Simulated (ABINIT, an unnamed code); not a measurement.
# A GW chain in ABINIT: P2Ru (Pnnm)

Wanted: ground state, empty states, screening and self-energy for P2Ru (Pnnm).

Calculated with ABINIT 10.8.3; LDA and many-body steps on it, plane waves.

**1. The structure**

Symmetry: Pnnm, No. 58, orthorhombic system. Conventional cell: a = 5.117 Å, b = 5.891 Å, c = 2.871 Å, α = 90.00°, β = 90.00°, γ = 90.00°. Nearest to P lie 1 P at 2.23 Å and 3 Ru at 2.35 to 2.37 Å. Nearest to Ru lie 6 P at 2.35 to 2.37 Å. Farther neighbours are not listed.

The cell and positions come from the Crystallography Open Database and are kept as given unless a step says otherwise.

**2. Ground state**

This step: ABINIT 10.8.3; DFT, LDA, plane waves, norm-conserving pseudopotentials.

The ground-state density comes first.

Input file run.abi:

```
acell 3*1.0 Angstrom
rprim 
  5.116900000000 0.000000000000 0.000000000000
  0.000000000000 5.891500000000 0.000000000000
  0.000000000000 0.000000000000 2.870900000000
ntypat 2
znucl 15 44
natom 6
typat 1 1 1 1 2 2
xred 
  0.161700000000 0.372700000000 0.000000000000
  0.838300000000 0.627300000000 0.000000000000
  0.661700000000 0.127300000000 0.500000000000
  0.338300000000 0.872700000000 0.500000000000
  0.000000000000 -0.000000000000 0.000000000000
  0.500000000000 0.500000000000 0.500000000000
pp_dirpath "pseudos"
pseudos "P.upf, Ru.upf"
ecut 40
ngkpt 4 4 8
nshiftk 1
shiftk 0 0 0
kptopt 1
chksymbreak 0
nband 33
occopt 1
tolvrs 1e-10
nstep 60
prtwf 0
optforces 0
optstress 0
indata_prefix "in"
outdata_prefix "out"
tmpdata_prefix "tmp"
```

Run with:

```
> OMP_NUM_THREADS=1 mpirun -n 8 abinit run.abi > log
```

Numbers of over 12 decimals in the logs are rounded to 6 here.

What it wrote:

```text
.Version 10.8.3 of ABINIT. v10.8.2 released Aug 2026.

 Symmetries : space group Pn n m (# 58); Bravais oP (primitive ortho.)
================================================================================
 Values of the parameters that define the memory need of the present run
     intxc =       0    ionmov =       0      iscf =       7    lmnmax =       6
     lnmax =       6     mgfft =      64  mpssoang =       3    mqgrid =    3170
     natom =       6  nloc_mem =       1    nspden =       1   nspinor =       1
    nsppol =       1      nsym =       8    n1xccc =    2501    ntypat =       2
    occopt =       1   xclevel =       1
-    mband =          33        mffmem =           1         mkmem =           6
       mpw =        7082          nfft =      122880          nkpt =          45
================================================================================
  Rough estimation (10% accuracy) of disk space for files :
================================================================================

--------------------------------------------------------------------------------
------------- Echo of variables that govern the present computation ------------
--------------------------------------------------------------------------------
 -outvars: echo values of preprocessed input variables --------
            acell      1.8897261259E+00  1.8897261259E+00  1.8897261259E+00 Bohr

      chksymbreak           0
             ecut      4.00000000E+01 Hartree
-          fftalg         312

              ixc       -1012
              kpt      0.00000000E+00  0.00000000E+00  0.00000000E+00
                       2.50000000E-01  0.00000000E+00  0.00000000E+00
                       5.00000000E-01  0.00000000E+00  0.00000000E+00
                       0.00000000E+00  2.50000000E-01  0.00000000E+00
                       2.50000000E-01  2.50000000E-01  0.00000000E+00
                       5.00000000E-01  2.50000000E-01  0.00000000E+00
                       0.00000000E+00  5.00000000E-01  0.00000000E+00
                       2.50000000E-01  5.00000000E-01  0.00000000E+00
                       5.00000000E-01  5.00000000E-01  0.00000000E+00
   [... 34 further rows ...]
                       2.50000000E-01  5.00000000E-01  5.00000000E-01
                       5.00000000E-01  5.00000000E-01  5.00000000E-01
         kptrlatt        4    0    0      0    4    0      0    0    8
          kptrlen      3.86781585E+01
P           mkmem           6
            natom           6
            nband          33
            ngfft          60      64      32
             nkpt          45
            nstep          60
             nsym           8
           ntypat           2
              occ      2.000000  2.000000  2.000000  2.000000  2.000000  2.000000
                       2.000000  2.000000  2.000000  2.000000  2.000000  2.000000
                       2.000000  2.000000  2.000000  2.000000  2.000000  2.000000
                       2.000000  2.000000  2.000000  2.000000  2.000000  2.000000
                       2.000000  2.000000  0.000000  0.000000  0.000000  0.000000
[...]
optforces           0
        optstress           0
            prtwf           0
            rprim      5.1169000000E+00  0.0000000000E+00  0.0000000000E+00
[...]
spgroup          58

           tolvrs      1.00000000E-10

             xred      1.6170000000E-01  3.7270000000E-01  0.0000000000E+00
[...]
znucl       15.00000   44.00000

================================================================================

 chkinp: Checking input parameters for consistency.

================================================================================
== DATASET  1 ==================================================================
-   mpi_nproc: 8, omp_nthreads: 1 (-1 if OMP is not activated)

--- !DatasetInfo
iteration_state: {dtset: 1, }
dimensions: {natom: 6, nkpt: 45, mband: 33, nsppol: 1, nspinor: 1, nspden: 1, mpw: 7082, }
cutoff_energies: {ecut:  40.0, pawecutdg:  -1.0, }
electrons: {nelect:   5.20000000E+01, charge:   0.00000000E+00, occopt:   1.00000000E+00, tsmear:   1.00000000E-02, }

 Real(R)+Recip(G) space primitive vectors, cartesian coordinates (Bohr,Bohr^-1):
 R(1)=  9.6695396  0.0000000  0.0000000  G(1)=  0.1034175  0.0000000  0.0000000
 R(2)=  0.0000000 11.1333215  0.0000000  G(2)=  0.0000000  0.0898205  0.0000000
 R(3)=  0.0000000  0.0000000  5.4252147  G(3)=  0.0000000  0.0000000  0.1843245
 Unit cell volume ucvol=  5.8404657E+02 bohr^3
 Angles (23,13,12)=  9.00000000E+01  9.00000000E+01  9.00000000E+01 degrees

 getcut: wavevector=  0.0000  0.0000  0.0000  ngfft=  60  64  32
         ecut(hartree)=     40.000   => boxcut(ratio)=   2.01911

--- Pseudopotential description ------------------------------------------------
- P Generated using ONCVPSP code by D. R. Hamann
- 15.00000   5.00000  180309                  znucl, zion, pspdat
12 -1012 2 -1 1298                            pspcod,pspxc,lmax,lloc,mmax
     nproj     2     2     2
  pspatm : epsatm=    7.03163270
         --- l  ekb(1:nproj) -->
[...]
pspatm: atomic psp has been read  and splines computed

- Ru Generated using ONCVPSP code by D. R. Hamann
- 44.00000  16.00000  180309                  znucl, zion, pspdat
12 -1012 2 -1 1548                            pspcod,pspxc,lmax,lloc,mmax
     nproj     2     2     2
  pspatm : epsatm=   20.30498890
         --- l  ekb(1:nproj) -->
[...]
pspatm: atomic psp has been read  and splines computed

   3.57429845E+03                                ecore*ucvol(ha*bohr**3)
--------------------------------------------------------------------------------

_setup2: Arith. and geom. avg. npw (full set) are    7057.367    7057.361

================================================================================

--- !BeginCycle
iteration_state: {dtset: 1, }
solver: {iscf: 7, nstep: 60, nline: 4, wfoptalg: 0, }
tolerances: {tolvrs: 1.00E-10, }

     iter   Etot(hartree)      deltaE(h)  residm     vres2
 ETOT  1  -229.69447762610    -2.297E+02 9.023E-02 1.502E+03
 ETOT  2  -228.20661090500     1.488E+00 6.776E-02 1.113E+04
 ETOT  3  -230.20997366728    -2.003E+00 7.383E-03 1.758E+02
 ETOT  4  -230.24010816391    -3.013E-02 5.804E-03 2.348E+00
 ETOT  5  -230.24037744924    -2.693E-04 1.028E-03 9.686E-01
 ETOT  6  -230.24052638893    -1.489E-04 8.248E-04 2.054E-02
 ETOT  7  -230.24053100110    -4.612E-06 5.496E-04 2.063E-04
 ETOT  8  -230.24053102460    -2.349E-08 1.286E-03 3.393E-05
 ETOT  9  -230.24053102956    -4.958E-09 7.647E-04 4.250E-07
 ETOT 10  -230.24053102962    -6.230E-11 1.466E-03 2.076E-09
 ETOT 11  -230.24053102962    -4.860E-12 6.276E-04 3.101E-10
 ETOT 12  -230.24053102962     2.444E-12 1.011E-03 4.274E-13

 At SCF step   12       vres2   =  4.27E-13 < tolvrs=  1.00E-10 =>converged.

--- !ResultsGS
iteration_state: {dtset: 1, }
comment   : Summary of ground state results
lattice_vectors:
- [  9.6695396,   0.0000000,   0.0000000, ]
- [  0.0000000,  11.1333215,   0.0000000, ]
- [  0.0000000,   0.0000000,   5.4252147, ]
lattice_lengths: [   9.66954,   11.13332,    5.42521, ]
lattice_angles: [ 90.000,  90.000,  90.000, ] # degrees, (23, 13, 12)
lattice_volume:   5.8404657E+02
convergence: {deltae:  2.444E-12, res2:  4.274E-13, residm:  1.011E-03, diffor:  0.000E+00, }
etotal    :  -2.30240531E+02
entropy   :   0.00000000E+00
fermie    :   3.85960023E-01
cartesian_stress_tensor: null
pressure_GPa: null
xred      :
- [  1.6170E-01,   3.7270E-01,   0.0000E+00,  P]
- [  8.3830E-01,   6.2730E-01,   0.0000E+00,  P]
- [  6.6170E-01,   1.2730E-01,   5.0000E-01,  P]
- [  3.3830E-01,   8.7270E-01,   5.0000E-01,  P]
- [  0.0000E+00,   0.0000E+00,   0.0000E+00, Ru]
- [  5.0000E-01,   5.0000E-01,   5.0000E-01, Ru]
cartesian_forces: null
force_length_stats: {min: null, max: null, mean: null, }

 Integrated electronic density in atomic spheres:
 ------------------------------------------------
 Atom  Sphere_radius  Integrated_density
[...]
================================================================================

 ----iterations are completed or convergence reached----

 Mean square residual over all n,k,spin=   12.066E-07; max=  10.114E-04
 reduced coordinates (array xred) for    6 atoms
[...]
0.838300000000      0.627300000000      0.000000000000
       0.661700000000      0.127300000000      0.500000000000
       0.338300000000      0.872700000000      0.500000000000
       0.000000000000      0.000000000000      0.000000000000
       0.500000000000      0.500000000000      0.500000000000
 rms dE/dt=  0.0000E+00; max dE/dt=  0.0000E+00; dE/dt below (all hartree)
    1       0.000000000000      0.000000000000      0.000000000000
    2       0.000000000000      0.000000000000      0.000000000000
    3       0.000000000000      0.000000000000      0.000000000000
    4       0.000000000000      0.000000000000      0.000000000000
    5       0.000000000000      0.000000000000      0.000000000000
    6       0.000000000000      0.000000000000      0.000000000000

 cartesian coordinates (angstrom) at end:
    1      0.827403     2.195762     0.000000
    2      4.289497     3.695738     0.000000
    3      3.385853     0.749988     1.435450
    4      1.731047     5.141512     1.435450
    5      0.000000     0.000000     0.000000
    6      2.558450     2.945750     1.435450
 length scales=  1.889726125908  1.889726125908  1.889726125908 bohr
              =  1.000000000000  1.000000000000  1.000000000000 angstroms
 prteigrs : about to open file out_EIG
 Fermi (or HOMO) energy (hartree) =   0.38596   Average Vxc (hartree)=  -0.45214
 Eigenvalues (hartree) for nkpt=  45  k points:
 kpt#   1, nband= 33, wtk=  0.00781, kpt=  0.0000  0.0000  0.0000 (reduced coord)
  -2.26663   -2.26661   -1.17258   -1.17244   -1.16671   -1.16667   -1.16095   -1.16069
  -0.12940   -0.05983    0.02919    0.05055    0.14242    0.18296    0.20205    0.23405
   0.24857    0.27797    0.27806    0.30030    0.30917    0.31183    0.34143    0.35529
   0.36643    0.37620    0.44352    0.49904    0.51290    0.53157    0.55938    0.60069
   0.62831
 prteigrs : prtvol=0 or 1, do not print more k-points.

--- !EnergyTerms
iteration_state     : {dtset: 1, }
comment             : Components of total free energy in Hartree
kinetic             :  7.56357490512058E+01
hartree             :  5.42712203063511E+01
xc                  : -4.24696117696704E+01
Ewald energy        : -1.61580760231594E+02
psp_core            :  6.11988601609531E+00
local_psp           : -1.81502982931442E+02
non_local_psp       :  1.92859685294340E+01
total_energy        : -2.30240531029620E+02
total_energy_eV     : -6.26516401932676E+03
band_energy         : -1.53639148956501E+01

== END DATASET(S) ==============================================================
================================================================================

 -outvars: echo values of variables after computation  --------
           etotal     -2.3024053103E+02
            nband          33
             nkpt          45
          spgroup          58
 [... the other variables as echoed above ...]

 Calculation completed.
```

It took 71 s on 8 MPI ranks of Intel Xeon Platinum 8375C at 2.90GHz (Ice Lake), shared host; peak memory 0.89 GiB.

This step gave:

```
total energy               : -6265.1640 eV
gap                        : 0.4607 eV
k of the valence top       : 0, 0.5, 0.5
k of the conduction bottom : 0, 0, 0.25
least direct gap           : 0.9486 eV
```

The gap is indirect, with the least direct gap 0.49 eV higher.

(Part 1 of 3 ends here.)

[Paths, hosts, dates, memory and timing lines, banners, echoed tables and standing remarks are left out of the program output.]

[Logs are printed without paths, hosts, clocks, repeated set-up lines and the standing remarks that a program may print on its own settings, such as how far it seeks lower states.]

[Runs of the session that timed out or met a known fault of the program may be left out.]

[Hosts, paths, dates, database ids (printed as entryN), source tags and the programs' standing remarks are cut or masked in the printed files.]

[G0W0 gaps are taken among the corrected bands and points alone; a level outside them can change the order at an edge.]

[Where the unnamed code stands beside ABINIT at settings called matched, ABINIT's density can come from a denser mesh and the files from another edition; pairs whose starting gaps differed by over 0.03 eV were left out, so agreement reads better than it is.]
